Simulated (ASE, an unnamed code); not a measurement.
## How settings change the result for InAg3(100) slab (48 atoms)

One fixed geometry of InAg3(100) slab (48 atoms) is solved on a ladder of settings. A setting counts as converged where the r.m.s. difference of forces stays under 1 % of the r.m.s. force.

Main program and level: unnamed code; Kohn-Sham DFT, PBE, PAW (set soft_2), plane waves.

### Step 1. The structure

The cell holds 48 atoms: 12 In and 36 Ag. Cell: a = 8.288 Å, b = 8.288 Å, c = 20.360 Å, α = 90.0°, β = 90.0°, γ = 90.0°. It derives from InAg3 (Cu3Au-type). Cu3Au-type InAg3 (cell 4.144, 4.144, 4.144, 90, 90, 90), (100) slab of 3 repeat layers, 2 x 2 surface cells, 10 Å of vacuum; every coordinate displaced by a Gaussian of 0.07 Å. Vacuum lies along c.

Limits known from the start: Beside vacuum, support functions can miss their usual error bounds without a warning.

### Step 2. Plane-wave single point

This run is the reference for what follows, at a cutoff of 420 eV.

Contents of input.yaml:

```yaml
crystal:
  lattice:
    - [8.288, 0.0, 0.0]
    - [0.0, 8.288, 0.0]
    - [0.0, 0.0, 20.36]
  atoms:
    - { symbol: In, position: [0.98795, 0.00289, 0.24477] }
    - { symbol: Ag, position: [0.24642, 0.22909, 0.24603] }
    - { symbol: Ag, position: [0.00784, 0.25055, 0.34715] }
    - { symbol: Ag, position: [0.26097, 0.01063, 0.34171] }
    - { symbol: In, position: [0.01048, 0.00538, 0.44903] }
    - { symbol: Ag, position: [0.24301, 0.23911, 0.44656] }
    - { symbol: Ag, position: [0.00453, 0.25057, 0.55478] }
    - { symbol: Ag, position: [0.24481, 0.01211, 0.5527] }
    - { symbol: In, position: [0.00785, 0.99524, 0.65368] }
    - { symbol: Ag, position: [0.24869, 0.25801, 0.65624] }
    - { symbol: Ag, position: [0.00921, 0.26014, 0.75514] }
    - { symbol: Ag, position: [0.22978, 0.99527, 0.75955] }
    - { symbol: In, position: [0.98255, 0.50552, 0.24429] }
    - { symbol: Ag, position: [0.23299, 0.7539, 0.25276] }
    - { symbol: Ag, position: [0.00315, 0.74872, 0.34584] }
    - { symbol: Ag, position: [0.25218, 0.50063, 0.34953] }
    - { symbol: In, position: [0.00133, 0.50415, 0.45117] }
    - { symbol: Ag, position: [0.23512, 0.73698, 0.44926] }
    - { symbol: Ag, position: [0.98531, 0.76536, 0.55228] }
    - { symbol: Ag, position: [0.25309, 0.50162, 0.54654] }
    - { symbol: In, position: [0.99169, 0.50791, 0.6536] }
    - { symbol: Ag, position: [0.26293, 0.74044, 0.65479] }
    - { symbol: Ag, position: [0.00253, 0.75322, 0.75536] }
    - { symbol: Ag, position: [0.23035, 0.49884, 0.76113] }
    - { symbol: In, position: [0.50089, 0.98709, 0.24743] }
    - { symbol: Ag, position: [0.74107, 0.24414, 0.23912] }
    - { symbol: Ag, position: [0.50832, 0.25322, 0.34821] }
    - { symbol: Ag, position: [0.74751, 0.01491, 0.34856] }
    - { symbol: In, position: [0.50428, 0.99297, 0.45203] }
    - { symbol: Ag, position: [0.74151, 0.26168, 0.44457] }
    - { symbol: Ag, position: [0.50813, 0.27007, 0.55235] }
    - { symbol: Ag, position: [0.75341, 0.00132, 0.54747] }
    - { symbol: In, position: [0.50346, 0.99586, 0.65402] }
    - { symbol: Ag, position: [0.74876, 0.25272, 0.64984] }
    - { symbol: Ag, position: [0.5024, 0.25703, 0.74931] }
    - { symbol: Ag, position: [0.75115, 0.99528, 0.75732] }
    - { symbol: In, position: [0.49701, 0.50734, 0.24698] }
    - { symbol: Ag, position: [0.75512, 0.74754, 0.2487] }
    - { symbol: Ag, position: [0.50987, 0.75346, 0.34907] }
    - { symbol: Ag, position: [0.75441, 0.51709, 0.34663] }
    - { symbol: In, position: [0.48534, 0.52541, 0.44635] }
    - { symbol: Ag, position: [0.75818, 0.74206, 0.45042] }
    - { symbol: Ag, position: [0.49034, 0.76098, 0.54865] }
    - { symbol: Ag, position: [0.74606, 0.48573, 0.55279] }
    - { symbol: In, position: [0.50476, 0.5079, 0.65815] }
    - { symbol: Ag, position: [0.74736, 0.75946, 0.64749] }
    - { symbol: Ag, position: [0.50262, 0.74312, 0.75722] }
    - { symbol: Ag, position: [0.7448, 0.50583, 0.74954] }
kpoints:
  mp_grid: { grid: [2, 2, 1] }
hamiltonian:
  xc: pbe
scf:
  occupations: { method: fermi_dirac, width: 0.1 }
output:
  forces: true
  populations: true
  dos:
    method: { smearing: { sigma: 0.1 } }
    de: 0.1
    projected: { site_lists: { Ag: [Ag], In: [In] } }
  eigenvalues: true
  write_density: true
  write_potential: true
  volumetric_format: npy
  elf: true
```

On the command line:

```bash
> dft run input.yaml --threads 4 --pin off --max-ram 8192MiB --backend cpu --events-out ev --progress --plain --runs-dir out
```

Numbers of over 12 decimals in the logs are rounded to 6 here.

The log of the run:

```text
Engine: dft, x86_64-unknown-linux-gnu
Pseudopotentials: kind: paw
Pseudopotential: In, paw, valence charge 13, recommended cutoff 420 eV (normal), In.paw
Pseudopotential: Ag, paw, valence charge 19, recommended cutoff 420 eV (normal), Ag.paw
[... 5 lines on functional and potentials left out ...]
Crystal: 48 atoms, lattice volume = 1398.548 Å³
Basis set: ecut = 420 eV, 27301 PW (Γ), exchange–correlation on 120×120×288 points (8 copies of the dense FFT grid, shifted against one another)
Bands: 504, of which v1, the nominal top of the filled ones, is band 420 counted from 1 (419 counted from 0)
Symmetry: 1 space group operations
Space group: P1 (ITA 1), of the structure as read, at distance tolerance 1.1e-4 Å
k-points: 4
[... 5 lines on functional and potentials left out ...]
Initial density: superposition of atomic densities (neutral atoms: chi_scale 0, normalization atom), corrected by the library's trained network
Initial wavefunctions: pseudopotential atomic-orbital guess
Functional: x = pbe(κ = 0.804, μ = 0.219515), c = pbe(β = 0.066725)
SCF iter   1: F=—  HF=-340427.343484 eV  |F-HF|=—  |Δ(HF+E_count)|=         —  Δρ=2.16e-3  dr2=1.31e0  ethr=1.77e-3  ⟨swp⟩=6.5  Hψ=7680  notcnv=0  defer=84
preconditioner: auto → LDOS  [metal: Δε(μ)=0.021 eV  Ē_g=11.286 eV  σ=0.100 eV  W_gap=0.05  n_scr=380 (ndim 8)  ℏωp=23.3 eV  f_vac=0.345  D(μ)=18.18/eV (n_scr^D=76)  β→1.0]
SCF iter   2: F=—  HF=-340427.276413 eV  |F-HF|=—  |Δ(HF+E_count)|=   6.71e-2  Δρ=1.52e-3  dr2=5.12e-2  ethr=1.56e-4  ⟨swp⟩=1.8  Hψ=2742  notcnv=0  defer=174
SCF iter   3: F=—  HF=-340427.276056 eV  |F-HF|=—  |Δ(HF+E_count)|=   3.57e-4  Δρ=1.49e-3  dr2=4.57e-2  ethr=6.09e-6  ⟨swp⟩=2.8  Hψ=3519  notcnv=0  defer=174
SCF iter   4: F=—  HF=-340427.266219 eV  |F-HF|=—  |Δ(HF+E_count)|=   9.84e-3  Δρ=2.78e-4  dr2=2.54e-3  ethr=5.44e-6  ⟨swp⟩=2.0  Hψ=3459  notcnv=0  defer=174
SCF iter   5: F=—  HF=-340427.265859 eV  |F-HF|=—  |Δ(HF+E_count)|=   3.60e-4  Δρ=9.28e-5  dr2=2.18e-4  ethr=3.02e-7  ⟨swp⟩=2.2  Hψ=3270  notcnv=0  defer=174
SCF iter   6: F=—  HF=-340427.265676 eV  |F-HF|=—  |Δ(HF+E_count)|=   1.83e-4  Δρ=3.23e-5  dr2=2.62e-5  ethr=2.59e-8  ⟨swp⟩=2.0  Hψ=2978  notcnv=0  defer=174
SCF iter   7: F=—  HF=-340427.265575 eV  |F-HF|=—  |Δ(HF+E_count)|=   1.01e-4  Δρ=1.41e-5  dr2=3.74e-6  ethr=3.11e-9  ⟨swp⟩=2.0  Hψ=3219  notcnv=0  defer=158
SCF iter   8: F=—  HF=-340427.265575 eV  |F-HF|=—  |Δ(HF+E_count)|=   8.31e-8  Δρ=5.20e-6  dr2=4.86e-7  ethr=4.46e-10  ⟨swp⟩=2.2  Hψ=3391  notcnv=0  defer=158
SCF iter   9: F=-340427.265575 eV  HF=-340427.265575 eV  |F-HF|=3.78e-8  |Δ(HF+E_count)|=   1.54e-8  Δρ=1.99e-6  dr2=7.40e-8  ethr=1.19e-11  ⟨swp⟩=21.8  Hψ=18584  notcnv=0
SCF 1 converged in 9 iterations: F = -340427.265575 eV  dr2 = 7.40e-8
  greatest PAW one-centre occupation: 1.000 electrons in one spin orbital (limit 2), on the Ag atom at site 21 (counted from 0), in its partial waves of l = 0
WARN: The output density's exchange-correlation potential varies sharply where the density is thin. Do not read a vacuum level from v_tot or v_xc, or from such a field of the output density. On a cell that repeats whose density bears no net charge and no dipole along the vacuum's axis use v_es (v_loc + v_h of the components); [...]
SCF converged after 9 iterations
Free energy (F): -340427.265575 eV
Harris-Foulkes:  -340427.265575 eV  (|F-HF|=3.78e-8)
Internal energy: -340426.642196 eV  (E = F + TS)
E sigma→0 (E₀):  -340426.953886 eV
Entropy (-TS):   -0.623379 eV (-12.987 meV/atom)
Fermi energy:    8.673409 eV
--- Per-component energies (eV) ---
  E_band       = -15207.522994
  E_kinetic    = 21917.062748
  E_local      = -585613.777516  (includes V_loc(G=0)·N_el)
  E_nonlocal   = 7275.892498
  E_hartree    = 284658.931744
  E_xc         = -9248.217740
  E_vxc        = -9660.172679  (∫ρ·V_xc dr)
  E_paw        = -190324.427514  (= ΣΔE_a)
  E_vpaw       = -18444.424518  (= ΣTr[D̂ρ^β])
  E_aug_tail   = 0.011577  (compensation charges beyond the density's cutoff)
  E_ewald      = 130907.882006
  E_smearing   = -0.623379  (= −TS)
  E_closure    = 0.000000  (closes the sum)
  Σ components = -340427.265575   (vs F -340427.265575, Δ=0.00e0)
--- Forces (eV/Å), atoms counted from 1 ---
  atom   1  In    -0.01235528    -0.06222325    -0.58869852
  atom   2  Ag     0.12685908     0.85162038    -0.51566166
  atom   3  Ag    -0.47189544     0.25711195    -0.14512651
  atom   4  Ag    -0.20487882    -0.57251757     0.89706002
  atom   5  In    -0.54977215    -0.28387461    -0.51709784
  atom   6  Ag     0.62760370     0.47749716     0.37370474
  atom   7  Ag    -0.13425217     0.16862618    -0.15885808
  atom   8  Ag     0.48431354    -0.20444171     0.11357216
  atom   9  In    -0.26521947     0.28920214     0.56667999
  atom  10  Ag     0.19353838    -0.03582245    -0.14458209
  atom  11  Ag    -0.65629093    -0.40277380     0.10727318
  atom  12  Ag     0.59274637     0.16959203    -0.02725940
  atom  13  In     0.56758772    -0.58395074    -0.67753418
  atom  14  Ag     0.45696542    -0.17694943    -0.70867798
[...]
atom  47  Ag    -0.18369379     0.35191523     0.24528470
  atom  48  Ag     0.48491048    -0.06043163     0.62976676
  max |Σ_I F_I| component: 2.13e-5 eV/Å
--- Band table (eV) ---
  k-point 0: bands = ["-84.0275", "-83.9482", "-83.9435", "-83.9128", [... 488 levels ...], "15.2483", "15.2973", "15.3509", "15.3801", "15.3994", "15.6840", "15.7945", "15.9933", "16.0316", "16.0707", "16.0787", "16.2030"]
[...]
--- Löwdin populations: 48 sites ---
  site symbol       q [e]
     0     In     13.7138
     1     Ag     18.5349
     2     Ag     18.5506
[...]
47     Ag     18.6689
  spilling = 0.004902 (of n_electrons = 840.000000)
```

Elapsed: 2.1 min, on 4 threads of AMD EPYC 7R43, shared host; peak memory 6.1 GiB; 8.3 min of CPU time.

In the SCF lines HF is the Harris–Foulkes energy and dr2 the Hartree energy of the density residual, in eV; the loop may stop once dr2 is under the threshold and the program's other checks hold. Hψ counts applications of the Hamiltonian.

The program notes that it cut back its work space to fit the memory limit and the exchange-correlation potential is rough where the density is thin.

Read from the output:

```
free energy                                   : -340427.2656 eV
free energy per atom                          : -7092.2347 eV/atom
SCF cycles                                    : 9
r.m.s. force component                        : 0.423 eV/Å
longest force                                 : 1.378 eV/Å
Fermi energy                                  : 8.673 eV
levels partly filled by over 2 per cent       : 27
potential in mid-vacuum, over the Fermi level : 4.195 eV
potential 4.5 Å over the upper face           : 4.194 eV
potential 4.5 Å under the lower face          : 4.195 eV
spilling of the projection                    : 0.004902
```

The r.m.s. force component of 0.42 eV/Å sets the scale for the differences below.

### Step 3. Cutoff 500 eV

The basis is enlarged, to see how much basis error the reference still holds. It goes from 420 to 500 eV.

Changes to input.yaml since step 2:

```diff
@@ -21,5 +21,3 @@
   eigenvalues: true
-  write_density: true
-  write_potential: true
-  volumetric_format: npy
-  elf: true
+basis:
+  ecutwfc: "500 eV"
```

The log of the run:

```text
[...]
Crystal: 48 atoms, lattice volume = 1398.548 Å³
Basis set: ecut = 500 eV, 35431 PW (Γ), exchange–correlation on 128×128×300 points (8 copies of the dense FFT grid, shifted against one another)
Bands: 504, of which v1, the nominal top of the filled ones, is band 420 counted from 1 (419 counted from 0)
Symmetry: 1 space group operations
[...]
k-points: 4
[...]
SCF iter   1: F=—  HF=-340427.410185 eV  |F-HF|=—  |Δ(HF+E_count)|=         —  Δρ=2.17e-3  dr2=1.31e0  ethr=1.77e-3  ⟨swp⟩=6.2  Hψ=7616  notcnv=0  defer=108
[...]
SCF iter   8: F=—  HF=-340427.345669 eV  |F-HF|=—  |Δ(HF+E_count)|=   8.27e-9  Δρ=5.02e-6  dr2=4.68e-7  ethr=4.53e-10  ⟨swp⟩=2.0  Hψ=3035  notcnv=0  defer=177
SCF iter   9: F=-340427.345669 eV  HF=-340427.345669 eV  |F-HF|=3.18e-8  |Δ(HF+E_count)|=   1.90e-8  Δρ=1.92e-6  dr2=7.10e-8  ethr=1.19e-11  ⟨swp⟩=16.2  Hψ=11801  notcnv=0
SCF 1 converged in 9 iterations: F = -340427.345669 eV  dr2 = 7.10e-8
[...]
SCF converged after 9 iterations
Free energy (F): -340427.345669 eV
[...]
Internal energy: -340426.722298 eV  (E = F + TS)
E sigma→0 (E₀):  -340427.033984 eV
Entropy (-TS):   -0.623370 eV (-12.987 meV/atom)
Fermi energy:    8.673046 eV
[...]
Σ components = -340427.345669   (vs F -340427.345669, Δ=0.00e0)
--- Forces (eV/Å), atoms counted from 1 ---
  atom   1  In    -0.01256349    -0.06209520    -0.58858970
  atom   2  Ag     0.12650023     0.85097645    -0.51529728
  atom   3  Ag    -0.47147783     0.25680217    -0.14493018
  atom   4  Ag    -0.20426942    -0.57203773     0.89590855
[...]
atom  48  Ag     0.48422101    -0.06036598     0.62865223
  max |Σ_I F_I| component: 1.77e-5 eV/Å
--- Band table (eV) ---
[...]
--- Löwdin populations: 48 sites ---
  site symbol       q [e]
     0     In     13.7138
     1     Ag     18.5349
     2     Ag     18.5506
[...]
47     Ag     18.6690
  spilling = 0.004899 (of n_electrons = 840.000000)
```

Wall time 2.3 min (4 threads); peak memory 6.5 GiB; 8.8 min of CPU time.

Forces differ from the reference by 0.57 meV/Å r.m.s., 0.13 % of their size, well within a tolerance of 1 %; the energy by -1.7 meV/atom.

### Step 4. Γ point alone

Γ alone is the cheapest sampling; it is sound only if the cell is large enough.

input.yaml, the sections that differ from step 3:

```yaml
kpoints:
  mp_grid: { grid: [1, 1, 1] }
output:
  forces: true
  populations: true
  dos:
    method: { smearing: { sigma: 0.15 } }
    de: 0.1
    projected: { site_lists: { Ag: [Ag], In: [In] } }
  eigenvalues: true
# crystal, hamiltonian, scf: as in step 3
# basis: removed
```

The log of the run:

```text
[...]
Crystal: 48 atoms, lattice volume = 1398.548 Å³
Basis set: ecut = 420 eV, 27301 PW (Γ), exchange–correlation on 120×120×288 points (8 copies of the dense FFT grid, shifted against one another)
Bands: 504, of which v1, the nominal top of the filled ones, is band 420 counted from 1 (419 counted from 0)
Symmetry: 1 space group operations
[...]
k-points: 1
[...]
SCF iter   1: F=—  HF=-340434.881616 eV  |F-HF|=—  |Δ(HF+E_count)|=         —  Δρ=4.51e-3  dr2=3.43e0  ethr=1.77e-3  ⟨swp⟩=7.0  Hψ=1939  notcnv=0  defer=16
[...]
SCF iter  11: F=-340434.549787 eV  HF=-340434.549787 eV  |F-HF|=1.11e-8  |Δ(HF+E_count)|=   3.71e-8  Δρ=9.11e-7  dr2=1.94e-8  ethr=1.19e-11  ⟨swp⟩=14.0  Hψ=2908  notcnv=0
SCF 1 converged in 11 iterations: F = -340434.549787 eV  dr2 = 1.94e-8
[...]
SCF converged after 11 iterations
Free energy (F): -340434.549787 eV
[...]
Internal energy: -340434.059051 eV  (E = F + TS)
E sigma→0 (E₀):  -340434.304419 eV
Entropy (-TS):   -0.490736 eV (-10.224 meV/atom)
Fermi energy:    8.424814 eV
[...]
--- Forces (eV/Å), atoms counted from 1 ---
  atom   1  In     0.06650920     0.05508592    -0.84395277
  atom   2  Ag     0.14812561     0.80070272    -0.33881028
  atom   3  Ag    -0.45535784     0.24563445    -0.08847162
  atom   4  Ag    -0.26171546    -0.55520077     0.99359890
  atom   5  In    -0.57980514    -0.13232667    -0.59139446
  atom   6  Ag     0.62778490     0.46075781     0.44540936
  atom   7  Ag    -0.11842459     0.18990655    -0.15301546
  atom   8  Ag     0.47760785    -0.24034746     0.11640510
  atom   9  In    -0.26719678     0.36151479     0.88514906
  atom  10  Ag     0.17422986    -0.03076734    -0.25470611
  atom  11  Ag    -0.64901575    -0.40598183     0.01123664
  atom  12  Ag     0.58786502     0.16195722    -0.16539924
  atom  13  In     0.67150868    -0.66736196    -0.95774212
  atom  14  Ag     0.44408761    -0.17781202    -0.55082916
[...]
atom  47  Ag    -0.17952917     0.37400407     0.15949540
  atom  48  Ag     0.48084647    -0.06188710     0.51940380
  max |Σ_I F_I| component: 8.38e-5 eV/Å
--- Band table (eV) ---
[...]
--- Löwdin populations: 48 sites ---
  site symbol       q [e]
     0     In     13.6834
     1     Ag     18.5957
     2     Ag     18.5446
[...]
47     Ag     18.6227
  spilling = 0.005108 (of n_electrons = 840.000000)
```

Wall time 26 s (4 threads); peak memory 2.1 GiB.

Forces differ from the reference by 94 meV/Å r.m.s., 22 % of their size, far over a tolerance of 1 %; the energy by -152 meV/atom. The setting is coarser than the default on purpose.

### Step 5. K-mesh 3×3×1

A denser mesh tests the sampling of the Brillouin zone.

input.yaml, the sections that differ from step 4:

```yaml
kpoints:
  mp_grid: { grid: [3, 3, 1] }
output:
  forces: true
  populations: intrinsic
  dos:
    method: { smearing: { sigma: 0.08 } }
    de: 0.1
    projected: { site_lists: { Ag: [Ag], In: [In] } }
  eigenvalues: true
# crystal, hamiltonian, scf: as in step 4
```

The log of the run:

```text
[...]
Crystal: 48 atoms, lattice volume = 1398.548 Å³
Basis set: ecut = 420 eV, 27301 PW (Γ), exchange–correlation on 120×120×288 points (8 copies of the dense FFT grid, shifted against one another)
Bands: 504, of which v1, the nominal top of the filled ones, is band 420 counted from 1 (419 counted from 0)
Symmetry: 1 space group operations
[...]
k-points: 5 of 9 (time reversal used)
[...]
SCF iter   1: F=—  HF=-340427.254033 eV  |F-HF|=—  |Δ(HF+E_count)|=         —  Δρ=1.74e-3  dr2=7.17e-1  ethr=1.77e-3  ⟨swp⟩=6.2  Hψ=9638  notcnv=0  defer=110
[...]
SCF iter   8: F=—  HF=-340427.237659 eV  |F-HF|=—  |Δ(HF+E_count)|=   2.52e-7  Δρ=2.46e-6  dr2=1.01e-7  ethr=1.23e-10  ⟨swp⟩=2.6  Hψ=4337  notcnv=0  defer=221
SCF iter   9: F=-340427.237659 eV  HF=-340427.237659 eV  |F-HF|=1.69e-9  |Δ(HF+E_count)|=   2.27e-8  Δρ=8.29e-7  dr2=8.85e-9  ethr=1.19e-11  ⟨swp⟩=14.0  Hψ=12972  notcnv=0
SCF 1 converged in 9 iterations: F = -340427.237659 eV  dr2 = 8.85e-9
[...]
SCF converged after 9 iterations
Free energy (F): -340427.237659 eV
[...]
Internal energy: -340426.755268 eV  (E = F + TS)
E sigma→0 (E₀):  -340426.996463 eV
Entropy (-TS):   -0.482391 eV (-10.050 meV/atom)
Fermi energy:    8.673906 eV
[...]
Σ components = -340427.237659   (vs F -340427.237659, Δ=0.00e0)
--- Forces (eV/Å), atoms counted from 1 ---
  atom   1  In     0.01770688     0.00743936    -0.56159494
  atom   2  Ag     0.14400115     0.87002540    -0.50119060
  atom   3  Ag    -0.48194246     0.25979696    -0.15602513
  atom   4  Ag    -0.23351445    -0.62787181     0.91560994
[...]
atom  48  Ag     0.48373689    -0.05912785     0.63801252
  max |Σ_I F_I| component: 1.67e-5 eV/Å
--- Band table (eV; the first three rows and the last of 5) ---
[...]
--- intrinsic populations: 48 sites ---
  site symbol       q [e]
     0     In     13.8348
     1     Ag     18.6218
     2     Ag     18.6107
[...]
47     Ag     18.7294
  spilling = 0.000000 (of n_electrons = 840.000000)
```

Elapsed: 3.7 min, on 4 threads; peak memory 4.8 GiB.

Forces differ from the reference by 39 meV/Å r.m.s., 9.1 % of their size, far over a tolerance of 1 %; the energy by +0.58 meV/atom. It took 3.7 min and 9 cycles; the reference's time can't be set against it, since the two runs asked for unlike analyses. This is the tighter run, so the reference isn't converged in this setting (nor is this run shown to be).

[end of part 1 of 2]

[Logs are printed without paths, hosts, clocks, repeated set-up lines and the standing remarks that a program may print on its own settings, such as how far it seeks lower states.]

[Hosts, paths, dates, database ids (printed as entryN), source tags and the programs' standing remarks are cut or masked in the printed files.]
